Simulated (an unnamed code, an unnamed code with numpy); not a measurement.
# GaN: Seebeck coefficient, 300 K against p-type doping, fitted and tested on a withheld row

System: GaN, 1 Ga and 1 N in the cell, space group Fm-3m. Cell as run: a = 2.955, b = 2.955, c = 2.955 Å, angles 60.0, 60.0, 60.0°, 2 atoms. From the study “Band extrema and thermoelectric coefficients of GaN”.

Method: DFT LDA, scalar-relativistic, plane waves, norm-conserving pseudopotentials (unnamed code). Settings shared by all rows: cutoff 1142.88 eV. Semilocal functionals usually give gaps that are too small, and light masses that are too light along with them. Spin–orbit coupling is left out, which can shift and split bands of the heavier elements.

Boltzmann transport in rigid bands with a constant relaxation time, without phonon drag. Mean of the diagonal.

The table, with one value held back:

| p-type doping (cm⁻³) | Seebeck coefficient, 300 K (μV/K) |
| --- | --- |
| 1.000e17 | 929.8 |
| 1.000e18 | 731.5 |
| 3.000e18 | ? |
| 1.000e19 | 533.4 |
| 3.000e19 | 439.2 |
| 1.000e20 | 337.4 |
| 3.000e20 | 247.8 |
| 1.000e21 | 158.8 |

What Seebeck coefficient, 300 K should the row at p-type doping = 3.000e18 cm⁻³ hold? Fit a suitable law to the other rows.

**Law.** For a non-degenerate semiconductor the Seebeck coefficient moves by (k/e) ln 10 = 198 μV/K for each decade of carriers, a straight line in log10 n. Only rows with |S| over 200 μV/K (a picked bound, near the onset of degeneracy) and past any maximum of |S| are used. In symbols, S = c0 + c1 log10 n, with Seebeck coefficient, 300 K in μV/K.

**Fit.** Least squares on 6 rows: the means are 18.9923 for log10 n and 536.517 for the value; the sums about the means are Sxx = 8.40871 and Sxy = -1653.52. So c1 = Sxy/Sxx = -196.644 and c0 = 536.517 − c1 × 18.9923 = 4271.24.

| p-type doping (cm⁻³) | log10 n | computed | fit | computed − fit |
| --- | --- | --- | --- | --- |
| 1.000e17 | 17 | 929.8 | 928.29 | 1.51 |
| 1.000e18 | 18 | 731.5 | 731.65 | -0.15 |
| 1.000e19 | 19 | 533.4 | 535.00 | -1.60 |
| 3.000e19 | 19.477 | 439.2 | 441.20 | -2.00 |
| 1.000e20 | 20 | 337.4 | 338.36 | -0.96 |
| 3.000e20 | 20.477 | 247.8 | 244.56 | 3.24 |

The slope is -197 μV/K a decade, 99 % of the non-degenerate 198.

**Prediction.** At p-type doping = 3.000e18 cm⁻³, log10 n = 18.477, so the law predicts 637.85 μV/K. The computed value is 636.9 μV/K, 0.95 below the prediction (0.1 % of it). The row lies between fitted rows, so this is an interpolation. The miss is smaller than the rms residual of the fit, 1.84.

Measured cost of this study's runs, whether or not they are used above (unnamed code, LDA, GaN, 2 atoms, cutoff 1142.9 eV), all on 4 threads of Intel Xeon at 2.50GHz (Skylake/Cascade Lake), shared host:

| run | k-mesh | dense mesh | runs | wall time |
| --- | --- | --- | --- | --- |
| SCF | 8×8×8 | – | 1 | 2 s |
| cell relaxation | 8×8×8 | – | 1 | 12 s |
| cell relaxation | 12×12×12 | – | 2 | 7.3 to 16 s each |
| SCF, dense-mesh levels and bands, from a saved state | 12×12×12 | 20×20×20 | 1 | 11 s |
| SCF and states at listed k-points, from a saved state | 12×12×12 | – | 3 | 4.3 to 5.9 s each |

Each time is that of one step. Some steps read the files of earlier runs, which need not all be listed here.

[Hosts, paths, dates, database ids (printed as entryN), source tags and the programs' standing remarks are cut or masked in the printed files.]
